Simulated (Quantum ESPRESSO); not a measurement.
# Near-edge structure at the In K edge of InHO2 (Pmn2_1), part 2 of 4

What does one-electron theory with a core hole give for the In K edge of InHO2 (Pmn2_1)?

Quantum ESPRESSO 7.5; X-ray absorption near-edge structure, plane-wave PAW LDA, one-electron final states by a Lanczos continued fraction.

So far. Step 2 (Ground state of the crystal): The mesh shows a gap of 2.02 eV, so the hole is first treated in a charged cell, without the excited electron. Step 3 (Spectrum without a core hole, In atom 1): Main maxima below 30 eV (height): 10.9 eV (1.39). A K edge sees empty p states on the absorber.

## (5) The atom with a core hole

Level of this step: all-electron atom with a core hole and its PAW potential, LDA, scalar-relativistic (Quantum ESPRESSO).

The frozen core must hold the hole, so the absorber gets a data set of its own.

Contents of In.lda-dn-kjpaw-1sch.ld1.in:

```
&input
   title='In', zed=49., rel=1, iswitch=3, dft='PZ',
   config='1s1 2s2 2p6 3s2 3p6 3d10 4s2 4p6 5s2 5p2 4d10'
/
&inputp
   file_pseudopw='In.lda-dn-kjpaw-1sch.UPF', author='',
   lpaw=.true.,
   pseudotype=3,
   lloc=-1,
   rcloc=1.9,
   which_augfun='PSQ',
   rmatch_augfun_nc=.true.,
   nlcc=.true.,
   new_core_ps=.true.,
   rcore=1.2,
   tm=.true.,
   zval=14,
   lgipaw_reconstruction=.true., use_paw_as_gipaw=.true.
/
6
5S  1  0  2.00  0.00  1.80  2.00  0.0
5S  1  0  0.00  3.00  1.80  2.00  0.0
5P  2  1  2.00  0.00  1.90  2.50  0.0
5P  2  1  0.00  6.00  1.90  2.50  0.0
4D  3  2  10.00  0.00  1.40  1.70  0.0
4D  3  2  0.00  5.00  1.40  1.70  0.0
```

On the command line:

```console
$ ld1.x < In.lda-dn-kjpaw-1sch.ld1.in > In.lda-dn-kjpaw-1sch.ld1.out
```

Log:

```text
     [... banner and references ...]
PAW data will be used for GIPAW calculation
     --------------------------- All-electron run ----------------------------

     In
     scalar relativistic calculation

     atomic number is 49.00
     dft =PZ   lsd =0 sic =0 latt =0  beta=0.20 tr2=1.0E-14
     Exchange-correlation= PZ
                           (   1   1   0   0   0   0   0)
     mesh =1241 r(mesh) = 100.30140 a.u. xmin = -7.00 dx = 0.01250
     1 Ry =  13.60569312 eV, c = 137.03599908

     n l     nl                  e(Ry)          e(Ha)          e(eV)
     1 0     1S 1( 1.00)     -2084.6193     -1042.3097    -28362.6907
     2 0     2S 1( 2.00)      -317.4475      -158.7237     -4319.0931
     2 1     2P 1( 6.00)      -288.3045      -144.1523     -3922.5831
[...]
3 2     3D 1(10.00)       -34.9086       -17.4543      -474.9561
[...]
4 2     4D 1(10.00)        -1.9202        -0.9601       -26.1251

     final scf error:  7.3E-15 reached in  46 iterations

     Etot =   -9693.024260 Ry,   -4846.512130 Ha, -131880.313521 eV

     Ekin =   10032.234067 Ry,    5016.117034 Ha,  136495.498059 eV
     Encl =  -23921.665279 Ry,  -11960.832639 Ha, -325470.836777 eV
     Eh   =    4475.232259 Ry,    2237.616130 Ha,   60888.636773 eV
     Exc  =    -278.825308 Ry,    -139.412654 Ha,   -3793.611577 eV

     normalization and overlap integrals

     s(1S/1S) =  1.000000  <r> =   0.0295  <r2> =    0.0012  r(max) =   0.0192
     s(1S/2S) = -0.012882
     s(1S/3S) = -0.005388
     s(1S/4S) = -0.002409
[...]
s(2S/2S) =  1.000000  <r> =   0.1268  <r2> =    0.0189  r(max) =   0.1076
[...]
s(2P/2P) =  1.000000  <r> =   0.1099  <r2> =    0.0147  r(max) =   0.0849
[...]
Encl =  -23921.665279 Ry,  -11960.832639 Ha, -325470.836777 eV
     Eh   =    4475.232259 Ry,    2237.616130 Ha,   60888.636773 eV
     Exc  =    -278.825308 Ry,    -139.412654 Ha,   -3793.611577 eV

     normalization and overlap integrals

[...]
s(3S/5S) = -0.000299
[...]
s(3P/5P) = -0.000195
     s(3D/3D) =  1.000000  <r> =   0.3146  <r2> =    0.1175  r(max) =   0.2517
     s(3D/4D) = -0.000526
     s(4S/4S) =  1.000000  <r> =   0.8239  <r2> =    0.7687  r(max) =   0.7469
     s(4S/5S) = -0.000186
     s(4P/4P) =  1.000000  <r> =   0.8868  <r2> =    0.8996  r(max) =   0.7852
     s(4P/5P) = -0.000119
     s(5S/5S) =  1.000000  <r> =   2.4028  <r2> =    6.6024  r(max) =   2.0303
     s(5P/5P) =  1.000000  <r> =   3.2180  <r2> =   12.1293  r(max) =   2.5426
     s(4D/4D) =  1.000000  <r> =   1.0989  <r2> =    1.4388  r(max) =   0.8897

     ------------------------ End of All-electron run ------------------------

     ---------------------- Testing the pseudopotential ----------------------

     In
     scalar relativistic calculation

     atomic number is 49.00   valence charge is 14.00
     dft = SLA  PZ   NOGX NOGC   lsd =0 sic =0 latt =0  beta=0.20 tr2=1.0E-14
     mesh =1241 r(mesh) = 100.30140 xmin = -7.00 dx = 0.01250

     n l     nl             e AE (Ry)        e PS (Ry)    De AE-PS (Ry)
     1 0     5S   1( 2.00)       -0.78260       -0.78260        0.00000
     2 1     5P   1( 2.00)       -0.28622       -0.28622        0.00000
     3 2     4D   1(10.00)       -1.92016       -1.92016        0.00000

     eps = 6.2E-16  iter =  4

     Etot =   -9693.024260 Ry,   -4846.512130 Ha, -131880.313521 eV
     Etotps =  -391.239720 Ry,    -195.619860 Ha,   -5323.087568 eV

     Ekin =     258.038315 Ry,     129.019158 Ha,    3510.790128 eV
     Encl =    -491.358743 Ry,    -245.679371 Ha,   -6685.276270 eV
     Ehrt =     120.906007 Ry,      60.453004 Ha,    1645.010031 eV
     Ecxc =    -278.825299 Ry,    -139.412650 Ha,   -3793.611457 eV
     (Ecc =     -23.858542 Ry,     -11.929271 Ha,    -324.612007 eV)

     ---------------------- End of pseudopotential test ----------------------
```

Wall time 1.1 s (1 MPI rank of Intel Xeon Platinum 8488C (Sapphire Rapids), shared host); peak memory 0.13 GiB.

Removing the core electron and adding it to the valence shell costs the free atom 28025.9 eV.

## (6) Supercell with FCH, In atom 1

The holes are 5.6 Å apart. The excited electron is left out and a uniform background balances the charge.

Contents of scf.in:

```
&control
   calculation='scf', prefix='x', pseudo_dir='../pp', outdir='tmp', tprnfor=.true.
/
&system
   ibrav=0, nat=16, ntyp=4, nbnd=56
   ecutwfc=47, ecutrho=360
   occupations='fixed'
   tot_charge=1
/
&electrons
   conv_thr=1.6e-07, electron_maxstep=120
   mixing_beta=0.5
/
ATOMIC_SPECIES
In0 1.0 In.lda-dn-kjpaw-1sch.UPF
In 1.0 In.lda-dn-kjpaw.UPF
O 1.0 O.lda-n-kjpaw.UPF
H 1.0 H.lda-n-kjpaw.UPF
CELL_PARAMETERS angstrom
  -3.27000000 4.56000000 0.00000000
  -3.27000000 -4.56000000 0.00000000
  3.27000000 0.00000000 5.26000000
ATOMIC_POSITIONS crystal
In0  0.13219000 0.86781000 0.50000000
In   0.63219000 0.36781000 0.50000000
In   0.36781000 0.63219000 0.00000000
In   0.86781000 0.13219000 0.00000000
O    0.05800000 0.58000000 0.13800000
O    0.55800000 0.08000000 0.13800000
O    0.58000000 0.05800000 0.63800000
O    0.08000000 0.55800000 0.63800000
O    0.19100000 0.17300000 0.86400000
O    0.69100000 0.67300000 0.86400000
O    0.67300000 0.69100000 0.36400000
O    0.17300000 0.19100000 0.36400000
H    0.34650000 0.13350000 0.98000000
H    0.84650000 0.63350000 0.98000000
H    0.63350000 0.84650000 0.48000000
H    0.13350000 0.34650000 0.48000000
K_POINTS automatic
4 4 4 0 0 0
```

On the command line:

```console
$ OMP_NUM_THREADS=1 mpirun --oversubscribe --bind-to none -np 4 pw.x -nk 4 -in scf.in > scf.out
```

Log:

```text
     [... banner and references ...]
[banner, memory and clock lines left out]
using ibrav=0 with symmetry is DISCOURAGED, use correct ibrav instead

     G-vector sticks info

     bravais-lattice index     =            0
     lattice parameter (alat)  =      10.6038  a.u.
     unit-cell volume          =    1058.5831 (a.u.)^3
     number of atoms/cell      =           16
     number of atomic types    =            4
     number of electrons       =       104.00
     number of Kohn-Sham states=           56
     kinetic-energy cutoff     =      47.0000  Ry
     charge density cutoff     =     360.0000  Ry
     scf convergence threshold =      1.6E-07
     mixing beta               =       0.5000
     number of iterations used =            8  plain     mixing
     Exchange-correlation= SLA  PZ   NOGX NOGC
                           (   1   1   0   0   0   0   0)

     celldm(1)=  10.603789  celldm(2)=   0.000000  celldm(3)=   0.000000
     celldm(4)=   0.000000  celldm(5)=   0.000000  celldm(6)=   0.000000

     crystal axes: (cart. coord. in units of alat)
               a(1) = (  -0.582754   0.812648   0.000000 )
               a(2) = (  -0.582754  -0.812648   0.000000 )
               a(3) = (   0.582754   0.000000   0.937397 )

     reciprocal axes: (cart. coord. in units 2 pi/alat)
               b(1) = ( -0.857994  0.615272  0.533392 )
               b(2) = ( -0.857994 -0.615272  0.533392 )
               b(3) = (  0.000000  0.000000  1.066784 )

     PseudoPot. #1 for In:     Pseudo is Projector augmented-wave + core cor, Zval = 14.0

     PseudoPot. #2 for In:     Pseudo is Projector augmented-wave + core cor, Zval = 13.0

     ../pp/O.lda-n-kjpaw.UPF
[...]
iteration # 14     ecut=    47.00 Ry     beta= 0.50
     Davidson diagonalization with overlap
     ethr =  1.71E-10,  avg # of iterations =  2.4

     End of self-consistent calculation

          k = 0.0000 0.0000 0.0000 (  5775 PWs)   bands (ev):

   -12.8712 -12.8580 -12.5248 -12.5172 -12.4949 -10.9579 -10.0654  -9.9116
    -9.8313  -8.7403  -8.7049  -8.4629  -8.2558  -4.4338  -4.2672  -4.2429
    -4.2188  -4.1994  -4.1132  -4.0487  -4.0362  -4.0192  -3.9827  -3.9701
    -3.8973  -3.8311  -3.6258  -3.4035   0.6025   1.7200   1.9300   2.2450
     2.2504   2.5333   2.8461   3.6133   4.3478   4.6997   4.7863   4.9535
     5.7315   5.7479   5.9544   6.2334   6.2777   6.7100   6.8723   6.9074
     7.0351   7.0568   7.4057   7.5279   8.9851  12.4397  13.3607  14.0080

     [... bands of 23 further k-points ...]

     highest occupied, lowest unoccupied level (ev):     7.5279    8.9851

!    total energy              =   -1924.26815371 Ry
     total all-electron energy =    -46155.478136 Ry
     estimated scf accuracy    <       0.00000002 Ry

     The total energy is the sum of the following terms:
     one-electron contribution =    -195.19700792 Ry
     hartree contribution      =     186.20624212 Ry
     xc contribution           =    -245.77522948 Ry
     ewald contribution        =    -579.50095048 Ry
     one-center paw contrib.   =   -1090.00120794 Ry

     convergence has been achieved in  14 iterations

     Forces acting on atoms (cartesian axes, Ry/au):

     atom    1 type  1   force =    -0.00000000    0.01417459   -0.00317909
     atom    2 type  2   force =    -0.00000000    0.00193966   -0.00383657
     atom    3 type  2   force =    -0.02391636   -0.00257565    0.00094964
[...]
atom   15 type  4   force =    -0.00124682    0.00200113    0.00589133
     atom   16 type  4   force =     0.00124682    0.00200113    0.00589133

     Total force =     0.114186     Total SCF correction =     0.000161

     XML data file, charge density, pseudopotentials, collected wavefunctions
```

Wall time 84 s (4 MPI ranks); peak memory 0.26 GiB; 5.5 min of CPU time.

Energy with the hole: -627977.272 eV, cores included.

(Part 2 of 4 ends here.)

[Banner, clock and machine lines of the logs are left out without a mark of their own.]

[Logs are printed without paths, hosts, clocks, repeated set-up lines and the standing remarks that a program may print on its own settings, such as how far it seeks lower states.]

[Hosts, paths, dates, database ids (printed as entryN), source tags and the programs' standing remarks are cut or masked in the printed files.]

[Lists of maxima count a maximum above −3 eV only where it reaches 4 % of the highest in the window and stands out from its surroundings by 2 % of it (1.5 % where it reaches 55 %); shoulders and weaker maxima are passed over, and of the rest the first, up to two pre-edge ones and the few strongest are named.]
